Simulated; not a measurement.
**CdS (Hawleyite) under biaxial strain, [001] free**

How do the gap, the valleys and the masses of CdS (Hawleyite) change in a film strained to its substrate, grown along [001]? The cell was relaxed beforehand at this level; its volume lies 2.4 % over that of the starting entry.

Calculated with an electronic-structure code; DFT r2SCAN, scalar-relativistic, plane waves, PAW; PAW set soft_1.

**1. Starting point**

The structure is cubic, space group F-43m (No. 216). The conventional cell has a = 5.880 Å, b = 5.880 Å, c = 5.880 Å, α = 90.00°, β = 90.00°, γ = 90.00°. Nearest to Cd lie 4 S at 2.55 Å. Nearest to S lie 4 Cd at 2.55 Å. Farther neighbours and most contacts between anions are not listed.

**2. Tight relaxation**

The runs that follow take small differences, which need a base closer to rest than an ordinary relaxation gives.

Input file input.yaml:

```yaml
crystal:
  lattice:
    - [0.0, 2.9400249856, 2.9400249856]
    - [2.9400249856, 0.0, 2.9400249856]
    - [2.9400249856, 2.9400249856, 0.0]
  atoms:
    - { symbol: Cd, position: [0.0, 0.0, 0.0] }
    - { symbol: S, position: [0.75, 0.75, 0.75] }
kpoints:
  mp_grid: { grid: [6, 6, 6] }
hamiltonian:
  xc: r2scan
  pseudopotentials: { kind: paw, paw: { folder: soft_1 } }
scf:
  occupations: { method: fixed }
output:
  forces: true
  stress: true
  eigenvalues: true
relax:
  adjacent_minimum: "off"
  f_tol: 0.001
  max_steps: 60
  cell: { stress_tol: 0.01 }
```

Run with:

```bash
> dft run input.yaml --threads 4 --pin off --max-ram 9216MiB --backend cpu --events-out ev --progress --plain --runs-dir out
```

Numbers of over 12 decimals in the logs are rounded to 6 here.

The log of the run:

```text
Engine: dft, aarch64-unknown-linux-gnu
Pseudopotentials: kind: paw
Pseudopotential: Cd, paw, valence charge 20, recommended cutoff 500 eV (meta_gga), soft_1/Cd.paw
Pseudopotential: S, paw, valence charge 6, recommended cutoff 500 eV (meta_gga), soft_1/S.paw
Functional definition: r2SCAN
  parameter k0 = 0.174
  parameter k1 = 0.065
  parameter a1 = 4.9479
[...]
--- Relaxed structure (2 steps of the walk, 2 accepted, 1 SCFs on fresh bases) ---
  F+E_penalty+E_count = -9175.66836124 eV   max|allowed force component| = 7.517e-17 eV/Å   (the final SCF, on the basis selected at the relaxed cell)
  cell:  # Å, volume = 50.8043 Å³
    - [0, 2.939613, 2.939613]
    - [2.939613, 0, 2.939613]
    - [2.939613, 2.939613, 0]
  atoms:
    - { symbol: Cd, position: [0, 0, 0] }
    - { symbol: S, position: [0.750000, 0.750000, 0.750000] }
[key lines of the parts left out:]
SCF converged after 7 iterations
Free energy (F): -9175.668361 eV
Fermi energy:    6.316567 eV
P = ⅓ Tr σ = 0.0010 GPa (0.010 kbar)
```

Run time: 3.8 s. Hardware: 4 threads of Arm Neoverse V1, shared host; peak memory 0.46 GiB; 13 s of CPU time.

Little changed from the start: no atom moved by 0.005 Å and no cell edge by 0.1 %.

Numbers from this step:

* free energy: -9175.6684 eV
* pressure: 0.001037 GPa
* energy per atom: -4587.8342 eV
* volume per atom: 25.40 Å³/atom
* VBM k: 0, 0, 0
* CBM k: 0, 0, 0
* gap on the ground-state mesh: 1.537 eV
* direct gap on the ground-state mesh: 1.537 eV

**3. Cell, strain +0 %**

A self-consistent run at this geometry gives its density, potential and energy.

The unstrained member of the series.

input.yaml, the sections that differ from step 2:

```yaml
crystal:
  lattice:
    - [0.0, 2.9396126196, 2.9396126196]
    - [2.9396126196, 0.0, 2.9396126196]
    - [2.9396126196, 2.9396126196, 0.0]
  atoms:
    - { symbol: Cd, position: [0.0, 0.0, 0.0] }
    - { symbol: S, position: [0.75, 0.75, 0.75] }
scf:
  occupations: { method: gaussian, width: 0.02 }
# kpoints, hamiltonian, output: as in step 2
# relax: removed
```

The log of the run:

```text
[...]
Crystal: 2 atoms, lattice volume = 50.804 Å³
Basis set: ecut = 500 eV, 1243 PW (Γ), exchange–correlation on 128×128×128 points (64 copies of the dense FFT grid, shifted against one another)
Bands: 17, of which v1, the nominal top of the filled ones, is band 13 counted from 1 (12 counted from 0)
Symmetry: 24 space group operations
[...]
--- Band table (eV; the first three rows and the last of 16) ---
  k-point 0: bands = [... 9 lower, -1.1178, 6.3165, 6.3165, 6.3165, 7.8533, 13.3719, 13.3719, 13.3719]
  k-point 1: bands = [... 9 lower, -1.1181, 4.8715, 6.1179, 6.1179, 8.9832, 12.9657, 13.6854, 13.6854]
  k-point 2: bands = [... 9 lower, -1.1016, 2.9784, 5.7543, 5.7543, 9.7089, 13.4120, 13.8763, 13.8763]
  k-point 15: bands = [... 9 lower, -0.5508, 2.5033, 4.2015, 4.2337, 11.3609, 11.8221, 14.9922, 15.0902]
[key lines of the parts left out:]
SCF converged after 7 iterations
Free energy (F): -9175.668361 eV
Fermi energy:    7.085025 eV
P = ⅓ Tr σ = 0.0012 GPa (0.012 kbar)
```

Elapsed: 1.4 s, on 4 threads; peak memory 0.44 GiB.

The pressure is 0.00 GPa.

The run ends at a pressure of 0.00 GPa.

**4. Band edges, strain +0 %**

Central differences along 13 directions give the curvature at each extremum. Two step lengths are used, which the caption names.

input.yaml, the sections that differ from step 3:

```yaml
scf:
  occupations: { method: gaussian, width: 0.01 }
  n_extra_bands: 8
output:
  eigenvalues: true
  eigenstates:
    kpoints:
      - [0.0, 0.0, 0.0]
      - [0.0, 0.003742831, 0.003742831]
      - [0.003742831, 0.0, 0.003742831]
      - [0.003742831, 0.003742831, 0.0]
      - [0.002646581, 0.002646581, 0.005293162]
      - [-0.002646581, 0.002646581, 0.0]
      - [0.002646581, 0.005293162, 0.002646581]
      - [-0.002646581, 0.0, 0.002646581]
      [... 98 more points cut here ...]
checkpoint:
  read: start.run
  write: ck
  compress: false
  write_wavefunctions: false
  write_every: 100000
# crystal, kpoints, hamiltonian: as in step 3
```

The log of the run:

```text
[...]
Crystal: 2 atoms, lattice volume = 50.804 Å³
Basis set: ecut = 500 eV, 1243 PW (Γ), exchange–correlation on 128×128×128 points (64 copies of the dense FFT grid, shifted against one another)
Bands: 21, of which v1, the nominal top of the filled ones, is band 13 counted from 1 (12 counted from 0)
Symmetry: 24 space group operations
[...]
k-points: 16 of 216 (time reversal used)
[...]
--- Band table (eV; the first three rows and the last of 16) ---
  k-point 0: bands = [... 9 lower, -1.1176, 6.3166, 6.3166, 6.3166, 7.8534, 13.3719, 13.3719, 13.3719, ... 4 higher]
  k-point 1: bands = [... 9 lower, -1.1180, 4.8716, 6.1180, 6.1180, 8.9833, 12.9657, 13.6855, 13.6855, ... 4 higher]
  k-point 2: bands = [... 9 lower, -1.1015, 2.9784, 5.7544, 5.7544, 9.7090, 13.4120, 13.8763, 13.8763, ... 4 higher]
  k-point 15: bands = [... 9 lower, -0.5507, 2.5034, 4.2016, 4.2338, 11.3610, 11.8222, 14.9922, 15.0902, ... 4 higher]
[key lines of the parts left out:]
SCF converged after 2 iterations
Free energy (F): -9175.668361 eV
Fermi energy:    7.084996 eV
```

It took 4.6 s on 4 threads; peak memory 0.42 GiB; 17 s of CPU time.

Principal masses from central differences at 0.008 and 0.03 1/Å; none where several bands meet, where no mass tensor could be fitted or where the gap at the point is too small for a parabola. Band extrema:

```csv
band,point,k1,k2,k3,valleys in the zone,degeneracy,E - E_VBM (eV),direct gap there (eV),m1 (m_e),m2 (m_e),m3 (m_e),DOS mass of one valley (m_e),conductivity mass (m_e),non-parabolicity (1/eV)
conduction,Γ,0,0,0,1,1,1.537,1.537,0.151,0.151,0.151,0.151,0.151,-
valence,Γ,0,0,0,1,3,0,1.537,-,-,-,-,-,-
```

The gap is 1.537 eV. Spin–orbit coupling, left out, would remix the top valence bands.

**5. Cell, strain -0.5 %**

The strain in the plane is imposed. The free axis is adjusted in a few runs until its stress vanishes, with the ions relaxed where symmetry leaves them free; the last run is shown.

The cell differs from the one that the last finished run ended in (c 4.157 → 4.136 Å, α 60.0 → 60.2°, β 60.0 → 60.2°, γ 60.0 → 59.6°; other edges change by under 0.2 %).

input.yaml, the sections that differ from step 4:

```yaml
crystal:
  lattice:
    - [0.0, 2.9249145565, 2.9614289968]
    - [2.9249145565, 0.0, 2.9614289968]
    - [2.9249145565, 2.9249145565, 0.0]
  atoms:
    - { symbol: Cd, position: [0.0, 0.0, 0.0] }
    - { symbol: S, position: [0.75, 0.75, 0.75] }
scf:
  occupations: { method: gaussian, width: 0.02 }
output:
  forces: true
  stress: true
  eigenvalues: true
# kpoints, hamiltonian: as in step 4
# checkpoint: removed
```

The log of the run:

```text
[...]
Crystal: 2 atoms, lattice volume = 50.671 Å³
Basis set: ecut = 500 eV, 1267 PW (Γ), exchange–correlation on 128×128×128 points (64 copies of the dense FFT grid, shifted against one another)
Bands: 17, of which v1, the nominal top of the filled ones, is band 13 counted from 1 (12 counted from 0)
Symmetry: 8 space group operations
[...]
--- Band table (eV; the first three rows and the last of 30) ---
  k-point 0: bands = [... 9 lower, -1.0846, 6.3268, 6.3654, 6.3654, 7.8952, 13.4080, 13.4089, 13.4089]
  k-point 1: bands = [... 9 lower, -1.0859, 4.9044, 6.1371, 6.1691, 9.0259, 13.0017, 13.7141, 13.7334]
  k-point 2: bands = [... 9 lower, -1.0668, 3.0046, 5.7655, 5.8100, 9.7496, 13.4484, 13.8807, 13.9539]
  k-point 29: bands = [... 9 lower, -0.6643, 2.4239, 4.5387, 4.5387, 10.2654, 11.1585, 15.9202, 17.7817]
[key lines of the parts left out:]
SCF converged after 7 iterations
Free energy (F): -9175.667972 eV
Fermi energy:    7.130387 eV
P = ⅓ Tr σ = 0.1568 GPa (1.568 kbar)
```

Wall time 2.1 s (4 threads); peak memory 0.46 GiB.

With a free strain of +0.74 %, built into this cell, the stress on the free axis is gone.

**6. Band edges, strain -0.5 %**

input.yaml, the sections that differ from step 5:

```yaml
scf:
  occupations: { method: gaussian, width: 0.01 }
  n_extra_bands: 8
output:
  eigenvalues: true
  eigenstates:
    kpoints:
      - [0.0, 0.0, 0.0]
      - [0.0, 0.003724117, 0.003724117]
      - [0.003724117, 0.0, 0.003724117]
      - [0.003770609, 0.003770609, 0.0]
      - [0.002633348, 0.002633348, 0.005266697]
      - [-0.002633348, 0.002633348, 0.0]
      - [0.002666223, 0.005299571, 0.002633348]
      - [-0.002666223, -3.2875e-05, 0.002633348]
      [... 98 more points cut here ...]
checkpoint:
  read: start.run
  write: ck
  compress: false
  write_wavefunctions: false
  write_every: 100000
# crystal, kpoints, hamiltonian: as in step 5
```

The log of the run:

```text
[...]
Crystal: 2 atoms, lattice volume = 50.671 Å³
Basis set: ecut = 500 eV, 1267 PW (Γ), exchange–correlation on 128×128×128 points (64 copies of the dense FFT grid, shifted against one another)
Bands: 21, of which v1, the nominal top of the filled ones, is band 13 counted from 1 (12 counted from 0)
Symmetry: 8 space group operations
[...]
k-points: 30 of 216 (time reversal used)
[...]
--- Band table (eV; the first three rows and the last of 30) ---
  k-point 0: bands = [... 9 lower, -1.0845, 6.3269, 6.3655, 6.3655, 7.8953, 13.4080, 13.4090, 13.4090, ... 4 higher]
  k-point 1: bands = [... 9 lower, -1.0857, 4.9045, 6.1372, 6.1692, 9.0259, 13.0017, 13.7141, 13.7335, ... 4 higher]
  k-point 2: bands = [... 9 lower, -1.0667, 3.0046, 5.7656, 5.8101, 9.7497, 13.4484, 13.8808, 13.9539, ... 4 higher]
  k-point 29: bands = [... 9 lower, -0.6642, 2.4239, 4.5388, 4.5388, 10.2655, 11.1585, 15.9202, 17.7818, ... 4 higher]
[key lines of the parts left out:]
SCF converged after 2 iterations
Free energy (F): -9175.667972 eV
Fermi energy:    7.130395 eV
```

The job ended after 5.2 s (4 threads; peak memory 0.44 GiB; 20 s of CPU time).

Principal masses from central differences at 0.008 and 0.03 1/Å; none where several bands meet, where no mass tensor could be fitted or where the gap at the point is too small for a parabola. Band extrema:

```csv
band,point,k1,k2,k3,valleys in the zone,degeneracy,E - E_VBM (eV),direct gap there (eV),m1 (m_e),m2 (m_e),m3 (m_e),DOS mass of one valley (m_e),conductivity mass (m_e),non-parabolicity (1/eV)
conduction,Γ,0,0,0,1,1,1.53,1.53,0.151,0.151,0.152,0.152,0.152,-
valence,Γ,0,0,0,1,2,0,1.53,-,-,-,-,-,-
```

The gap is 1.530 eV, -7 meV against the first member of the series.

**7. Cell, strain +0.5 %**

The cell differs from the one that the last finished run ended in (a 4.162 → 4.152 Å, b 4.162 → 4.152 Å, c 4.136 → 4.178 Å, α 60.2 → 59.8°, β 60.2 → 59.8°, γ 59.6 → 60.4°).

input.yaml, the sections that differ from step 6:

```yaml
crystal:
  lattice:
    - [0.0, 2.9543106827, 2.9177962424]
    - [2.9543106827, 0.0, 2.9177962424]
    - [2.9543106827, 2.9543106827, 0.0]
  atoms:
    - { symbol: Cd, position: [0.0, 0.0, 0.0] }
    - { symbol: S, position: [0.75, 0.75, 0.75] }
scf:
  occupations: { method: gaussian, width: 0.02 }
output:
  forces: true
  stress: true
  eigenvalues: true
# kpoints, hamiltonian: as in step 6
# checkpoint: removed
```

The log of the run:

```text
[...]
Crystal: 2 atoms, lattice volume = 50.933 Å³
Basis set: ecut = 500 eV, 1283 PW (Γ), exchange–correlation on 128×128×128 points (64 copies of the dense FFT grid, shifted against one another)
Bands: 17, of which v1, the nominal top of the filled ones, is band 13 counted from 1 (12 counted from 0)
Symmetry: 8 space group operations
[...]
--- Band table (eV; the first three rows and the last of 30) ---
  k-point 0: bands = [... 9 lower, -1.1459, 6.2692, 6.2692, 6.3058, 7.8123, 13.3380, 13.3380, 13.3389]
  k-point 1: bands = [... 9 lower, -1.1470, 4.8395, 6.0684, 6.0996, 8.9419, 12.9284, 13.6402, 13.6626]
  k-point 2: bands = [... 9 lower, -1.1300, 2.9536, 5.7005, 5.7440, 9.6682, 13.3666, 13.8011, 13.8872]
  k-point 29: bands = [... 9 lower, -0.6968, 2.4746, 4.4197, 4.4197, 10.1406, 10.9353, 16.0021, 17.6345]
[key lines of the parts left out:]
SCF converged after 7 iterations
Free energy (F): -9175.667976 eV
Fermi energy:    7.059050 eV
P = ⅓ Tr σ = -0.1552 GPa (-1.552 kbar)
```

The job ended after 2 s (4 threads; peak memory 0.47 GiB).

With a free strain of -0.74 %, built into this cell, the stress on the free axis is gone.

**8. Band edges, strain +0.5 %**

input.yaml, the sections that differ from step 7:

```yaml
scf:
  occupations: { method: gaussian, width: 0.01 }
  n_extra_bands: 8
output:
  eigenvalues: true
  eigenstates:
    kpoints:
      - [0.0, 0.0, 0.0]
      - [0.0, 0.003761545, 0.003761545]
      - [0.003761545, 0.0, 0.003761545]
      - [0.003715054, 0.003715054, 0.0]
      - [0.002659814, 0.002659814, 0.005319628]
      - [-0.002659814, 0.002659814, 0.0]
      - [0.00262694, 0.005286754, 0.002659814]
      - [-0.00262694, 3.2875e-05, 0.002659814]
      [... 98 more points cut here ...]
checkpoint:
  read: start.run
  write: ck
  compress: false
  write_wavefunctions: false
  write_every: 100000
# crystal, kpoints, hamiltonian: as in step 7
```

The log of the run:

```text
[...]
Crystal: 2 atoms, lattice volume = 50.933 Å³
Basis set: ecut = 500 eV, 1283 PW (Γ), exchange–correlation on 128×128×128 points (64 copies of the dense FFT grid, shifted against one another)
Bands: 21, of which v1, the nominal top of the filled ones, is band 13 counted from 1 (12 counted from 0)
Symmetry: 8 space group operations
[...]
k-points: 30 of 216 (time reversal used)
[...]
--- Band table (eV; the first three rows and the last of 30) ---
  k-point 0: bands = [... 9 lower, -1.1457, 6.2693, 6.2693, 6.3059, 7.8123, 13.3381, 13.3381, 13.3389, ... 4 higher]
  k-point 1: bands = [... 9 lower, -1.1469, 4.8396, 6.0685, 6.0997, 8.9419, 12.9284, 13.6402, 13.6626, ... 4 higher]
  k-point 2: bands = [... 9 lower, -1.1299, 2.9537, 5.7006, 5.7441, 9.6682, 13.3667, 13.8011, 13.8873, ... 4 higher]
  k-point 29: bands = [... 9 lower, -0.6967, 2.4747, 4.4198, 4.4198, 10.1406, 10.9354, 16.0022, 17.6345, ... 4 higher]
[key lines of the parts left out:]
SCF converged after 2 iterations
Free energy (F): -9175.667976 eV
Fermi energy:    7.059127 eV
```

Wall time 5.1 s (4 threads); peak memory 0.44 GiB.

Principal masses from central differences at 0.008 and 0.03 1/Å; none where several bands meet, where no mass tensor could be fitted or where the gap at the point is too small for a parabola; none for the valence maximum, since another band lies close below it and the curvature changes within a few kT or between the two step lengths. Band extrema:

```csv
band,point,k1,k2,k3,valleys in the zone,degeneracy,E - E_VBM (eV),direct gap there (eV),m1 (m_e),m2 (m_e),m3 (m_e),DOS mass of one valley (m_e),conductivity mass (m_e),non-parabolicity (1/eV)
conduction,Γ,0,0,0,1,1,1.506,1.506,0.15,0.151,0.151,0.151,0.151,-
valence,Γ,0,0,0,1,1,0,1.506,-,-,-,-,-,-
```

The gap is 1.506 eV, -30 meV against the first member of the series.

**9. Cell, strain -1 %**

The cell differs from the one that the last finished run ended in (a 4.152 → 4.168 Å, b 4.152 → 4.168 Å, c 4.178 → 4.116 Å, α 59.8 → 60.4°, β 59.8 → 60.4°, γ 60.4 → 59.2°).

input.yaml, the sections that differ from step 8:

```yaml
crystal:
  lattice:
    - [0.0, 2.9102164934, 2.983245374]
    - [2.9102164934, 0.0, 2.983245374]
    - [2.9102164934, 2.9102164934, 0.0]
  atoms:
    - { symbol: Cd, position: [0.0, 0.0, 0.0] }
    - { symbol: S, position: [0.75, 0.75, 0.75] }
scf:
  occupations: { method: gaussian, width: 0.02 }
output:
  forces: true
  stress: true
  eigenvalues: true
# kpoints, hamiltonian: as in step 8
# checkpoint: removed
```

The log of the run:

```text
[...]
Crystal: 2 atoms, lattice volume = 50.532 Å³
Basis set: ecut = 500 eV, 1267 PW (Γ), exchange–correlation on 128×128×128 points (64 copies of the dense FFT grid, shifted against one another)
Bands: 17, of which v1, the nominal top of the filled ones, is band 13 counted from 1 (12 counted from 0)
Symmetry: 8 space group operations
[...]
--- Band table (eV; the first three rows and the last of 30) ---
  k-point 0: bands = [... 9 lower, -1.0504, 6.3370, 6.4159, 6.4159, 7.9380, 13.4472, 13.4492, 13.4492]
  k-point 1: bands = [... 9 lower, -1.0525, 4.9379, 6.1571, 6.2221, 9.0698, 13.0361, 13.7487, 13.7842]
  k-point 2: bands = [... 9 lower, -1.0289, 3.0322, 5.7775, 5.8676, 9.7903, 13.4735, 13.9030, 14.0339]
  k-point 29: bands = [... 9 lower, -0.6470, 2.4006, 4.6012, 4.6012, 10.3328, 11.2717, 15.8818, 17.8581]
[key lines of the parts left out:]
SCF converged after 7 iterations
Free energy (F): -9175.666836 eV
Fermi energy:    7.177067 eV
P = ⅓ Tr σ = 0.3117 GPa (3.117 kbar)
```

The job ended after 2.1 s (4 threads; peak memory 0.47 GiB; 7.5 s of CPU time).

With a free strain of +1.48 %, built into this cell, the stress on the free axis is gone.

**10. Band edges, strain -1 %**

input.yaml, the sections that differ from step 9:

```yaml
scf:
  occupations: { method: gaussian, width: 0.01 }
  n_extra_bands: 8
output:
  eigenvalues: true
  eigenstates:
    kpoints:
      - [0.0, 0.0, 0.0]
      - [0.0, 0.003705403, 0.003705403]
      - [0.003705403, 0.0, 0.003705403]
      - [0.003798386, 0.003798386, 0.0]
      - [0.002620115, 0.002620115, 0.005240231]
      - [-0.002620115, 0.002620115, 0.0]
      - [0.002685864, 0.00530598, 0.002620115]
      - [-0.002685864, -6.5749e-05, 0.002620115]
      [... 98 more points cut here ...]
checkpoint:
  read: start.run
  write: ck
  compress: false
  write_wavefunctions: false
  write_every: 100000
# crystal, kpoints, hamiltonian: as in step 9
```

The log of the run:

```text
[...]
Crystal: 2 atoms, lattice volume = 50.532 Å³
Basis set: ecut = 500 eV, 1267 PW (Γ), exchange–correlation on 128×128×128 points (64 copies of the dense FFT grid, shifted against one another)
Bands: 21, of which v1, the nominal top of the filled ones, is band 13 counted from 1 (12 counted from 0)
Symmetry: 8 space group operations
[...]
k-points: 30 of 216 (time reversal used)
[...]
--- Band table (eV; the first three rows and the last of 30) ---
  k-point 0: bands = [... 9 lower, -1.0503, 6.3371, 6.4160, 6.4160, 7.9381, 13.4472, 13.4493, 13.4493, ... 4 higher]
  k-point 1: bands = [... 9 lower, -1.0524, 4.9380, 6.1572, 6.2222, 9.0699, 13.0362, 13.7488, 13.7843, ... 4 higher]
  k-point 2: bands = [... 9 lower, -1.0288, 3.0323, 5.7776, 5.8677, 9.7903, 13.4735, 13.9030, 14.0340, ... 4 higher]
  k-point 29: bands = [... 9 lower, -0.6469, 2.4007, 4.6013, 4.6013, 10.3328, 11.2717, 15.8818, 17.8582, ... 4 higher]
[key lines of the parts left out:]
SCF converged after 2 iterations
Free energy (F): -9175.666836 eV
Fermi energy:    7.177074 eV
```

Elapsed: 5.2 s, on 4 threads; peak memory 0.43 GiB.

Principal masses from central differences at 0.008 and 0.03 1/Å; none where several bands meet, where no mass tensor could be fitted or where the gap at the point is too small for a parabola. Band extrema:

```csv
band,point,k1,k2,k3,valleys in the zone,degeneracy,E - E_VBM (eV),direct gap there (eV),m1 (m_e),m2 (m_e),m3 (m_e),DOS mass of one valley (m_e),conductivity mass (m_e),non-parabolicity (1/eV)
conduction,Γ,0,0,0,1,1,1.522,1.522,0.151,0.151,0.153,0.152,0.152,-
valence,Γ,0,0,0,1,2,0,1.522,-,-,-,-,-,-
```

The gap is 1.522 eV, -15 meV against the first member of the series.

(Part 1 of 3 ends here.)

[Launcher and loader lines and one remark on files are left out of these logs.]

[Logs are printed without paths, hosts, clocks, repeated set-up lines and the standing remarks that a program may print on its own settings, such as how far it seeks lower states.]

[Hosts, paths, dates, database ids (printed as entryN), source tags and the programs' standing remarks are cut or masked in the printed files.]
